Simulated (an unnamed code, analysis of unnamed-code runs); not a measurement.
# SrAl2S4 (Cccm): V_S (site 2), q = +1

How does the lattice of SrAl2S4 (Cccm) respond to V_S (site 2) at charge +1, and which states lie at the filling edge? The model is a cell of 84 host atoms with 1 S taken out.

Main program and level: unnamed code; plane-wave PAW DFT, PBEsol; relaxation and single points of a defect supercell at fixed charge in a uniform background.

**1. Starting point**

The cell holds 83 atoms: 12 Sr, 24 Al and 47 S. Cell: a = 15.733 Å, b = 11.937 Å, c = 10.415 Å, α = 90.0°, β = 90.0°, γ = 78.5°. It derives from SrAl2S4 (space group Cccm). Nearest the centre at fractional (0.500, 0.250, 0.835): Al15 at 2.27 Å, Al21 at 2.27 Å, Sr10 at 3.11 Å, Sr9 at 3.11 Å, S69 at 3.44 Å, S75 at 3.45 Å, S77 at 3.45 Å, S46 at 3.75 Å. The cell carries charge +1.

Screening for the image-charge correction: ε∞ = (5.15, 4.65, 4.64), ε0 = (9.32, 8.46, 7.92), from a response run on this crystal (DFPT, PBEsol) at that run's own cell.

The cell's shortest repeat is 10.4 Å.

The run is spin-polarised, with the moment locked to 1 μB.

**2. Relaxing the atoms, PBEsol**

Random displacements of about 0.08 Å break the site symmetry at the start, so that the relaxation can reach a distorted minimum if there is one. Forces are taken at the zone centre alone. The cell holds 1 electron fewer than the neutral one, with a uniform background that keeps it neutral on the whole. The electron count is odd, so at least one spin is unpaired; this run locks the moment at 1 μB.

qp1_M1.relax_smeared/input.yaml reads:

```yaml
crystal:
  lattice:
    - [11.83417126, 10.36681709, 0.0]
    - [-5.91708563, 10.36681709, 0.0]
    - [0.0, 0.0, 10.41477452]
  atoms:
    - { symbol: Sr, position: [0.16666667, 0.33333333, 0.25] }
    - { symbol: Sr, position: [0.16666667, 0.83333333, 0.25] }
    - { symbol: Sr, position: [0.5, 0.0, 0.25] }
    - { symbol: Sr, position: [0.5, 0.5, 0.25] }
    - { symbol: Sr, position: [0.83333333, 0.16666667, 0.25] }
    - { symbol: Sr, position: [0.83333333, 0.66666667, 0.25] }
    - { symbol: Sr, position: [0.16666667, 0.33333333, 0.75] }
    - { symbol: Sr, position: [0.16666667, 0.83333333, 0.75] }
    - { symbol: Sr, position: [0.5, 0.0, 0.75] }
    - { symbol: Sr, position: [0.5, 0.5, 0.75] }
    - { symbol: Sr, position: [0.83333333, 0.16666667, 0.75] }
    - { symbol: Sr, position: [0.83333333, 0.66666667, 0.75] }
    - { symbol: Al, position: [0.07987579, 0.15854729, 0.0] }
    - { symbol: Al, position: [0.07987579, 0.65854729, 0.0] }
    - { symbol: Al, position: [0.41320912, 0.32521395, 0.0] }
    - { symbol: Al, position: [0.41320912, 0.82521395, 0.0] }
    - { symbol: Al, position: [0.74654245, 0.49188062, 0.0] }
    - { symbol: Al, position: [0.74654245, 0.99188062, 0.0] }
    - { symbol: Al, position: [0.25345755, 0.00811938, 0.0] }
    - { symbol: Al, position: [0.25345755, 0.50811938, 0.0] }
    - { symbol: Al, position: [0.58679088, 0.17478605, 0.0] }
    - { symbol: Al, position: [0.58679088, 0.67478605, 0.0] }
    - { symbol: Al, position: [0.92012421, 0.34145271, 0.0] }
    - { symbol: Al, position: [0.92012421, 0.84145271, 0.0] }
    - { symbol: Al, position: [0.07907293, 0.15935015, 0.5] }
    - { symbol: Al, position: [0.07907293, 0.65935015, 0.5] }
    - { symbol: Al, position: [0.41240626, 0.32601681, 0.5] }
    - { symbol: Al, position: [0.41240626, 0.82601681, 0.5] }
    - { symbol: Al, position: [0.74573959, 0.49268348, 0.5] }
    - { symbol: Al, position: [0.74573959, 0.99268348, 0.5] }
    - { symbol: Al, position: [0.25426041, 0.00731652, 0.5] }
    - { symbol: Al, position: [0.25426041, 0.50731652, 0.5] }
    - { symbol: Al, position: [0.58759374, 0.17398319, 0.5] }
    - { symbol: Al, position: [0.58759374, 0.67398319, 0.5] }
    - { symbol: Al, position: [0.92092707, 0.34064985, 0.5] }
    - { symbol: Al, position: [0.92092707, 0.84064985, 0.5] }
    - { symbol: S, position: [0.06071144, 0.35399188, 0.0] }
    - { symbol: S, position: [0.06071144, 0.85399188, 0.0] }
    - { symbol: S, position: [0.39404478, 0.02065854, 0.0] }
    - { symbol: S, position: [0.39404478, 0.52065854, 0.0] }
    - { symbol: S, position: [0.72737811, 0.18732521, 0.0] }
    - { symbol: S, position: [0.72737811, 0.68732521, 0.0] }
    - { symbol: S, position: [0.27262189, 0.31267479, 0.0] }
    - { symbol: S, position: [0.27262189, 0.81267479, 0.0] }
    - { symbol: S, position: [0.60595522, 0.47934146, 0.0] }
    - { symbol: S, position: [0.60595522, 0.97934146, 0.0] }
    - { symbol: S, position: [0.93928856, 0.14600812, 0.0] }
    - { symbol: S, position: [0.93928856, 0.64600812, 0.0] }
    - { symbol: S, position: [0.21575744, 0.19894588, 0.5] }
    - { symbol: S, position: [0.21575744, 0.69894588, 0.5] }
    - { symbol: S, position: [0.54909077, 0.36561255, 0.5] }
    - { symbol: S, position: [0.54909077, 0.86561255, 0.5] }
    - { symbol: S, position: [0.8824241, 0.03227922, 0.5] }
    - { symbol: S, position: [0.8824241, 0.53227922, 0.5] }
    - { symbol: S, position: [0.1175759, 0.46772078, 0.5] }
    - { symbol: S, position: [0.1175759, 0.96772078, 0.5] }
    - { symbol: S, position: [0.45090923, 0.13438745, 0.5] }
    - { symbol: S, position: [0.45090923, 0.63438745, 0.5] }
    - { symbol: S, position: [0.78424256, 0.30105412, 0.5] }
    - { symbol: S, position: [0.78424256, 0.80105412, 0.5] }
    - { symbol: S, position: [0.0, 0.25, 0.33486192] }
    - { symbol: S, position: [0.0, 0.75, 0.33486192] }
    - { symbol: S, position: [0.33333333, 0.41666667, 0.33486192] }
    - { symbol: S, position: [0.33333333, 0.91666667, 0.33486192] }
    - { symbol: S, position: [0.66666667, 0.08333333, 0.33486192] }
    - { symbol: S, position: [0.66666667, 0.58333333, 0.33486192] }
    - { symbol: S, position: [0.16666667, 0.08333333, 0.16513808] }
    - { symbol: S, position: [0.16666667, 0.58333333, 0.16513808] }
    - { symbol: S, position: [0.5, 0.25, 0.16513808] }
    - { symbol: S, position: [0.5, 0.75, 0.16513808] }
    - { symbol: S, position: [0.83333333, 0.41666667, 0.16513808] }
    - { symbol: S, position: [0.83333333, 0.91666667, 0.16513808] }
    - { symbol: S, position: [0.0, 0.25, 0.66513808] }
    - { symbol: S, position: [0.0, 0.75, 0.66513808] }
    - { symbol: S, position: [0.33333333, 0.41666667, 0.66513808] }
    - { symbol: S, position: [0.33333333, 0.91666667, 0.66513808] }
    - { symbol: S, position: [0.66666667, 0.08333333, 0.66513808] }
    - { symbol: S, position: [0.66666667, 0.58333333, 0.66513808] }
    - { symbol: S, position: [0.16666667, 0.08333333, 0.83486192] }
    - { symbol: S, position: [0.16666667, 0.58333333, 0.83486192] }
    - { symbol: S, position: [0.5, 0.25, 0.83486192] }
    - { symbol: S, position: [0.5, 0.75, 0.83486192] }
    - { symbol: S, position: [0.83333333, 0.41666667, 0.83486192] }
    - { symbol: S, position: [0.83333333, 0.91666667, 0.83486192] }
  supercell: [1, 1, 1]
  defects: [{ vacancy: 80 }]
total_charge: 1
basis:
  ecutwfc: 420
  xc_grid: 2
hamiltonian:
  xc: pbesol
kpoints:
  mp_grid: { grid: [1, 1, 1] }
magnetization:
  spin_polarized: true
  initial_magnetization: 1
  spin_locking: { lock_magnetization: hard }
scf:
  occupations: { method: fermi_dirac, width: 0.01 }
  max_iter: 60
output:
  forces: true
  charged_corrections: { epsilon: [5.15, 4.65, 4.64], static_epsilon: [9.32, 8.46, 7.92] }
relax:
  f_tol: 0.01
  max_steps: 80
  random_displacement: { amplitude: 0.08, seed: 7 }
checkpoint:
  write: "../qp1_M1.relax_smeared.run"
  compress: false
  write_wavefunctions: true
  write_every: 100000
```

On the command line:

```console
$ dft run input.yaml --threads 4 --pin off --max-ram 7536MiB --backend cpu --events-out ev --progress --plain --runs-dir out
```

Numbers of over 12 decimals in the logs are rounded to 6 here.

Log:

```text
[... repeated set-up lines and file paths are left out, and long positions are rounded to six places ...]
Engine: dft, x86_64-unknown-linux-gnu
Pseudopotentials: kind: paw
Pseudopotential: Sr, paw, valence charge 10, recommended cutoff 420 eV (normal), Sr.paw
Pseudopotential: Al, paw, valence charge 3, recommended cutoff 420 eV (normal), Al.paw
Pseudopotential: S, paw, valence charge 6, recommended cutoff 420 eV (normal), S.paw
Functional definition: PBEsol
  exchange = pbesol_x
  correlation = pbesol_c
Crystal: 83 atoms, lattice volume = 1916.569 Å³
Basis set: ecut = 420 eV, 37457 PW (Γ), exchange–correlation on 216×160×144 points (8 copies of the dense FFT grid, shifted against one another)
Bands: 320, of which v1, the nominal top of the filled ones, is band 237 counted from 1 (236 counted from 0)
Symmetry: 1 space group operations
k-points: 1
Non-local potential: Sr, projectors of the file, l = 0: 3, l = 1: 2, l = 2: 2
Non-local potential: Al, projectors of the file, l = 0: 2, l = 1: 2, l = 2: 1
Non-local potential: S, projectors of the file, l = 0: 2, l = 1: 2, l = 2: 2
PAW form: soft (Blöchl's): semilocal exchange-correlation on the pseudo side does not see the compensation charge
PAW frozen core: Sr, regenerated for the run's functional, and the local potential with it (the file was generated under x = pbe(κ = 0.804, μ = 0.219515), c = pbe(β = 0.066725))
PAW frozen core: Al, regenerated for the run's functional, and the local potential with it (the file was generated under x = pbe(κ = 0.804, μ = 0.219515), c = pbe(β = 0.066725))
PAW frozen core: S, regenerated for the run's functional, and the local potential with it (the file was generated under x = pbe(κ = 0.804, μ = 0.219515), c = pbe(β = 0.066725))
PAW one-centre angular grid: Sr, 110 points (default); XC on 64 Gauss nodes
PAW one-centre angular grid: Al, 110 points (default); XC on 64 Gauss nodes
PAW one-centre angular grid: S, 110 points (default); XC on 64 Gauss nodes
Initial density: superposition of atomic densities (chi_scale 0.1, normalization cell, long waves kept (reshape's long-wave potential 0.16 eV rms))
Starting moments: Σ|m| = 1 μB on 83 of 83 sites
Initial wavefunctions: pseudopotential atomic-orbital guess
Functional: x = pbesol(κ = 0.804, μ = 0.123457), c = pbesol(β = 0.046)
SCF iter   1: F=—  HF=-96225.993990 eV  |F-HF|=—  |Δ(HF+E_count)|=         —  Δρ=1.90e-2 (↑1.86e-2 ↓1.90e-2)  dr2=4.66e1  dr2_m=4.34e-2  M=1.000 μB ∫|m|=1.020 μB  β_m=0.30  ethr=3.10e-3  ⟨swp⟩=9.0  Hψ=3684  notcnv=0  defer=39
preconditioner: auto → Resta (q_TF=auto, 2.161 Å⁻¹)  ε∞=4.2  [insulator: Δε(μ)=1.083 eV  Ē_g=9.163 eV  σ=0.010 eV  W_gap=1.00  n_scr=328 (ndim 8)  ℏωp=16.5 eV  f_vac=0.000  D(μ)=0.00/eV (n_scr^D=0)  ε∞_Penn≈4.2]
spin=Collinear: Resta preconditioning applied to the charge; magnetization (m = ρ↑ − ρ↓) channel mixes plain (no charge-response kernel on spin).
SCF iter   2: F=—  HF=-96217.226879 eV  |F-HF|=—  |Δ(HF+E_count)|=    8.77e0  Δρ=1.36e-2 (↑1.33e-2 ↓1.36e-2)  dr2=2.42e1  dr2_m=2.50e-2  M=1.000 μB ∫|m|=1.023 μB  β_m=0.65  ethr=3.10e-3  ⟨swp⟩=4.0  Hψ=1196  notcnv=0  defer=156
SCF iter   3: F=—  HF=-96208.182398 eV  |F-HF|=—  |Δ(HF+E_count)|=    9.04e0  Δρ=2.27e-3 (↑2.27e-3 ↓2.27e-3)  dr2=4.61e-1  dr2_m=2.38e-4  M=1.000 μB ∫|m|=1.048 μB  β_m=0.82  ethr=3.10e-3  ⟨swp⟩=4.0  Hψ=987  notcnv=0  defer=156
SCF iter   4: F=—  HF=-96208.243192 eV  |F-HF|=—  |Δ(HF+E_count)|=   6.08e-2  Δρ=4.69e-4 (↑4.69e-4 ↓4.57e-4)  dr2=3.24e-2  dr2_m=1.64e-5  M=1.000 μB ∫|m|=1.056 μB  β_m=0.89  ethr=9.75e-5  ⟨swp⟩=3.5  Hψ=1007  notcnv=0  defer=156
SCF iter   5: F=—  HF=-96208.267470 eV  |F-HF|=—  |Δ(HF+E_count)|=   2.43e-2  Δρ=1.66e-4 (↑1.64e-4 ↓1.66e-4)  dr2=5.54e-3  dr2_m=1.91e-6  M=1.000 μB ∫|m|=1.053 μB  β_m=0.94  ethr=6.84e-6  ⟨swp⟩=4.0  Hψ=960  notcnv=0  defer=156
SCF iter   6: F=—  HF=-96208.276692 eV  |F-HF|=—  |Δ(HF+E_count)|=   9.22e-3  Δρ=6.70e-5 (↑6.65e-5 ↓6.70e-5)  dr2=9.60e-4  dr2_m=2.62e-7  M=1.000 μB ∫|m|=1.053 μB  β_m=0.97  ethr=1.17e-6  ⟨swp⟩=4.0  Hψ=839  notcnv=0  defer=156
SCF iter   7: F=—  HF=-96208.279657 eV  |F-HF|=—  |Δ(HF+E_count)|=   2.96e-3  Δρ=2.33e-5 (↑2.33e-5 ↓2.32e-5)  dr2=8.81e-5  dr2_m=6.60e-8  M=1.000 μB ∫|m|=1.053 μB  β_m=0.99  ethr=2.03e-7  ⟨swp⟩=3.0  Hψ=1106  notcnv=0  defer=156
SCF iter   8: F=—  HF=-96208.279833 eV  |F-HF|=—  |Δ(HF+E_count)|=   1.77e-4  Δρ=7.92e-6 (↑7.74e-6 ↓7.92e-6)  dr2=9.85e-6  dr2_m=3.97e-9  M=1.000 μB ∫|m|=1.053 μB  β_m=0.98  ethr=1.86e-8  ⟨swp⟩=2.0  Hψ=937  notcnv=0  defer=156
SCF iter   9: F=-96208.279845 eV  HF=-96208.279844 eV  |F-HF|=2.27e-7  |Δ(HF+E_count)|=   1.14e-5  Δρ=2.42e-6 (↑2.37e-6 ↓2.42e-6)  dr2=7.34e-7  dr2_m=4.78e-10  M=1.000 μB ∫|m|=1.053 μB  ethr=5.29e-10  ⟨swp⟩=4.0  Hψ=2041  notcnv=0
SCF 1 converged in 9 iterations: F = -96208.279845 eV  dr2 = 7.34e-7
  greatest PAW one-centre occupation: 0.986 electrons in one spin orbital (limit 2), on the Sr atom at site 8 (counted from 0), in its partial waves of l = 0
relax step   1: F+E_penalty+E_count = -96208.27984470 eV  Δ(F+E_penalty+E_count) = +0.000e0 eV  max|allowed force component| = 2.258e0 eV/Å  Δτ_max = 0.0000 Å  (9 SCF iters, dr2 threshold 2.50e-6 eV, accepted)
[... the SCF cycles and remarks between the steps are left out from here to the last step ...]
relax step   2: F+E_penalty+E_count = -96210.36198132 eV  Δ(F+E_penalty+E_count) = -2.082e0 eV  max|allowed force component| = 1.055e0 eV/Å  Δτ_max = 0.1949 Å  (6 SCF iters, dr2 threshold 1.00e-4 eV, accepted)
relax step   3: F+E_penalty+E_count = -96210.78061898 eV  Δ(F+E_penalty+E_count) = -4.186e-1 eV  max|allowed force component| = 1.563e-1 eV/Å  Δτ_max = 0.1927 Å  (6 SCF iters, dr2 threshold 6.96e-5 eV, accepted)
relax step   4: F+E_penalty+E_count = -96210.80512510 eV  Δ(F+E_penalty+E_count) = -2.451e-2 eV  max|allowed force component| = 7.289e-2 eV/Å  Δτ_max = 0.0775 Å  (6 SCF iters, dr2 threshold 1.53e-6 eV, accepted)
relax step   5: F+E_penalty+E_count = -96210.81038179 eV  Δ(F+E_penalty+E_count) = -5.257e-3 eV  max|allowed force component| = 1.537e-2 eV/Å  Δτ_max = 0.0199 Å  (6 SCF iters, dr2 threshold 3.32e-7 eV, accepted)
SCF iter   1: F=—  HF=-96210.809761 eV  |F-HF|=—  |Δ(HF+E_count)|=         —  Δρ=9.86e-5 (↑9.59e-5 ↓9.86e-5)  dr2=7.87e-4  dr2_m=3.13e-6  M=1.000 μB ∫|m|=1.047 μB  β_m=0.30  ethr=1.68e-6  ⟨swp⟩=6.5  Hψ=1568  notcnv=0  defer=157
SCF iter   2: F=—  HF=-96210.809722 eV  |F-HF|=—  |Δ(HF+E_count)|=   3.89e-5  Δρ=7.12e-5 (↑6.91e-5 ↓7.12e-5)  dr2=3.92e-4  dr2_m=1.79e-6  M=1.000 μB ∫|m|=1.047 μB  β_m=0.65  ethr=1.66e-7  ⟨swp⟩=1.0  Hψ=736  notcnv=0  defer=157
SCF iter   3: F=—  HF=-96210.809653 eV  |F-HF|=—  |Δ(HF+E_count)|=   6.88e-5  Δρ=1.10e-5 (↑1.07e-5 ↓1.10e-5)  dr2=7.02e-6  dr2_m=7.97e-8  M=1.000 μB ∫|m|=1.047 μB  β_m=0.70  ethr=8.29e-8  ⟨swp⟩=2.0  Hψ=930  notcnv=0  defer=157
SCF iter   4: F=—  HF=-96210.810899 eV  |F-HF|=—  |Δ(HF+E_count)|=   1.25e-3  Δρ=3.21e-6 (↑3.10e-6 ↓3.21e-6)  dr2=7.00e-7  dr2_m=1.35e-8  M=1.000 μB ∫|m|=1.047 μB  β_m=0.78  ethr=1.48e-9  ⟨swp⟩=2.0  Hψ=952  notcnv=0  defer=157
iter 5 did not close the SCF: its close was put off for a magnetic moment that had not settled (scf_convergence_deferred on its scf_iter line)
SCF iter   5: F=-96210.810899 eV  HF=-96210.810899 eV  |F-HF|=1.62e-8  |Δ(HF+E_count)|=   3.51e-7  Δρ=8.15e-7 (↑7.90e-7 ↓8.15e-7)  dr2=6.92e-8  dr2_m=9.97e-10  M=1.000 μB ∫|m|=1.047 μB  β_m=0.87  ethr=2.11e-11  ⟨swp⟩=4.5  Hψ=2024  notcnv=0
SCF iter   6: F=-96210.810899 eV  HF=-96210.810899 eV  |F-HF|=1.25e-9  |Δ(HF+E_count)|=   3.46e-8  Δρ=3.02e-7 (↑3.02e-7 ↓2.89e-7)  dr2=1.37e-8  dr2_m=7.98e-11  M=1.000 μB ∫|m|=1.047 μB  ethr=1.46e-11  ⟨swp⟩=2.0  Hψ=1826  notcnv=0
SCF 6 converged in 6 iterations: F = -96210.810899 eV  dr2 = 1.37e-8
relax step   6: F+E_penalty+E_count = -96210.81089940 eV  Δ(F+E_penalty+E_count) = -5.176e-4 eV  max|allowed force component| = 4.145e-3 eV/Å  Δτ_max = 0.0084 Å  (6 SCF iters, accepted)
NSCF: frozen V_eff on 1 k-points
the band table was solved once a step of the walk had ended and its energy, with any forces and stress, was formed, with the checks that follow a solve (3012 applications of the Hamiltonian). They found nothing against the state; [...]
SCF converged after 6 iterations
Stability checked in part: among states of this total moment the steps that led to this state did not find it unstable. No probe was made; neither looks for a lower state of another moment (fixed_total_moment; see scf.lower_state_search)
Magnetization: 1.0000 μB (237.0000 up, 236.0000 down)
Absolute magnetization: 1.0497 μB (∫|ρ↑−ρ↓|, with the PAW one-centre terms)
Spin contamination: 0.0029 ħ² per cell (⟨S²⟩ above its minimum at these occupations)
Per-site moments (μB) at R_I (Å): [(0.000753963, 1.263426), (3.390213561677915e-5, 1.264446), (0.000660918, 1.244749), [... 80 left out ...]
Free energy (F): -96210.810899 eV
Harris-Foulkes:  -96210.810899 eV  (|F-HF|=1.25e-9)
Internal energy: -96210.810899 eV  (E = F + TS)
E sigma→0 (E₀):  -96210.810899 eV
Fermi energy:    5.536625 (↑ 6.302877, ↓ 5.177186) eV
--- Per-component energies (eV) ---
  E_band       = -1511.365529
  E_kinetic    = 8556.004246
  E_local      = -15675.611338  (includes V_loc(G=0)·N_el)
  E_nonlocal   = 4022.247933
  E_hartree    = 4590.827778
  E_xc         = -7545.289202
  E_vxc        = -6773.121283  (∫ρ·V_xc dr)
  E_paw        = -70106.115189  (= ΣΔE_a)
  E_vpaw       = -822.540116  (= ΣTr[D̂ρ^β])
  E_aug_tail   = -0.000001  (compensation charges beyond the density's cutoff)
  E_ewald      = -20057.858250
  E_core_change = 4.983123  (= ΣΔE_core)
  E_smearing   = -0.000000  (= −TS)
  E_closure    = 0.000000  (closes the sum)
  E_deformation_potential = 12.167434  (in the stress; not in F)
  Σ components = -96210.810899   (vs F -96210.810899, Δ=0.00e0)
--- Forces (eV/Å), atoms counted from 1 ---
  atom   1  Sr     0.00001350    -0.00123925    -0.00165689
  atom   2  Sr     0.00206565    -0.00015620     0.00158039
  [... 6 atoms left out ...]
  atom   9  Sr     0.00014671     0.00246340    -0.00297803
  atom  10  Sr    -0.00054856    -0.00142413    -0.00308227
  [... 4 atoms left out ...]
  atom  15  Al     0.00102814     0.00265082    -0.00230990
  [... 5 atoms left out ...]
  atom  21  Al    -0.00131458    -0.00185422    -0.00208819
  [... 5 atoms left out ...]
  atom  27  Al    -0.00168502     0.00126053    -0.00115521
  [... 12 atoms left out ...]
  atom  40  S     -0.00168311    -0.00237376     0.00089318
  [... 5 atoms left out ...]
  atom  46  S      0.00145678     0.00187233     0.00085619
  [... 22 atoms left out ...]
  atom  69  S     -0.00087510     0.00037896     0.00189404
  [... 5 atoms left out ...]
  atom  75  S      0.00093891     0.00122253    -0.00053763
  [... 1 atom left out ...]
  atom  77  S     -0.00095872    -0.00055729    -0.00073183
  [... 6 atoms left out ...]
  max |Σ_I F_I| component: 2.32e-5 eV/Å
--- Charged-cell corrections in eV (Makov–Payne, q = +1.000 e, ε = [9.320, 8.460, 7.920]) ---
  F (periodic)     = -96210.810899  (uncorrected; the corrections below are reported, never added to it)
  E_corr1          = +0.186957  (monopole, q²α_M/2ε̄L, of the cell on which ε is isotropic)
  F Makov-Payne    = -96210.623943  (F + E_corr1; no measured alignment; for a localised charge, not one spread in a band: unchecked)
  no potential alignment in this run, which stands beside a crystal: run the host's input off dft write-host-input, and read the two finished runs by dft place-levels (neither reads a slab, a wire or a sheet, whose cell leaves a vacuum)
--- Band table (eV) ---
  k-point 0 ↑: bands = ["-29.3343", "-29.3339", "-29.2241", "-29.2235", [... 312 left out ...] "10.6324", "10.6566", "10.6638", "10.6928"]
  k-point 0 ↓: bands = ["-29.3319", "-29.3314", "-29.2238", "-29.2232", [... 312 left out ...] "10.6594", "10.6632", "10.6773", "10.7042"]
--- Relaxed structure (6 steps of the walk, 6 accepted, 0 SCFs on fresh bases) ---
  F+E_penalty+E_count = -96210.81089940 eV   max|allowed force component| = 4.145e-3 eV/Å
  atoms:
    - { symbol: Sr, position: [0.165696, 0.333103, 0.250695] }
    - { symbol: Sr, position: [0.166269, 0.833265, 0.249319] }
    [... 6 atoms left out ...]
    - { symbol: Sr, position: [0.502662, -0.011618, 0.745988] }
    - { symbol: Sr, position: [0.497384, 0.510587, 0.745972] }
    [... 4 atoms left out ...]
    - { symbol: Al, position: [0.412703, 0.324490, 0.013955] }
    [... 5 atoms left out ...]
    - { symbol: Al, position: [0.587344, 0.174390, 0.013889] }
    [... 5 atoms left out ...]
    - { symbol: Al, position: [0.412564, 0.325657, 0.501300] }
    [... 12 atoms left out ...]
    - { symbol: S, position: [0.396710, 0.516486, -0.002508] }
    [... 5 atoms left out ...]
    - { symbol: S, position: [0.603380, 0.982391, -0.002520] }
    [... 22 atoms left out ...]
    - { symbol: S, position: [0.500055, 0.249443, 0.175656] }
    [... 5 atoms left out ...]
    - { symbol: S, position: [0.335342, 0.415084, 0.668085] }
    [... 1 atom left out ...]
    - { symbol: S, position: [0.664740, 0.083824, 0.668111] }
    [... 6 atoms left out ...]
```

Wall time 64 s (4 threads of Intel Xeon 6975P-C (Granite Rapids), shared host); peak memory 3.5 GiB.

The steps of the relaxation:

```csv
step,energy less that of the first step (eV),largest force component (eV/Å)
1,0.0000,2.2579
2,-2.0821,1.0552
3,-2.5008,0.1563
4,-2.5253,0.0729
5,-2.5305,0.0154
6,-2.5311,0.0041
```

The atoms that moved most (Å, from the sites as typed, ahead of the random displacement, the mean shift of all atoms taken out):

```csv
atom,dx,dy,dz,length
Al15,-0.005,-0.008,0.146,0.146
Al21,0.005,0.007,0.145,0.145
Sr10,-0.097,0.088,-0.042,0.137
Sr9,0.097,-0.088,-0.042,0.137
S69,0.000,0.000,0.110,0.110
S40,0.053,-0.011,-0.026,0.060
S46,-0.052,0.010,-0.026,0.059
S57,0.000,0.003,0.052,0.052
```

The largest force component ends at 0.0041 eV/Å, within the tolerance of 0.01 eV/Å. The energy fell by 2.53 eV, counted from the randomly displaced start.

Neighbours of the ideal centre at the end:

```csv
atom,distance (Å)
Al15,2.381
Al21,2.384
Sr10,3.238
Sr9,3.249
S75,3.402
S77,3.408
S69,3.549
S40,3.683
S46,3.694
```

(Part 1 of 2 ends here.)

[Logs are printed without paths, hosts, clocks, repeated set-up lines and the standing remarks that a program may print on its own settings, such as how far it seeks lower states.]

[Hosts, paths, dates, database ids (printed as entryN), source tags and the programs' standing remarks are cut or masked in the printed files.]

[A defect's name tells the site on which it was built; relaxed atoms can leave that site.]

[For some hosts the program warned that the k-mesh of the response run may be too coarse for force constants and the static dielectric constant; such warnings are not shown here.]
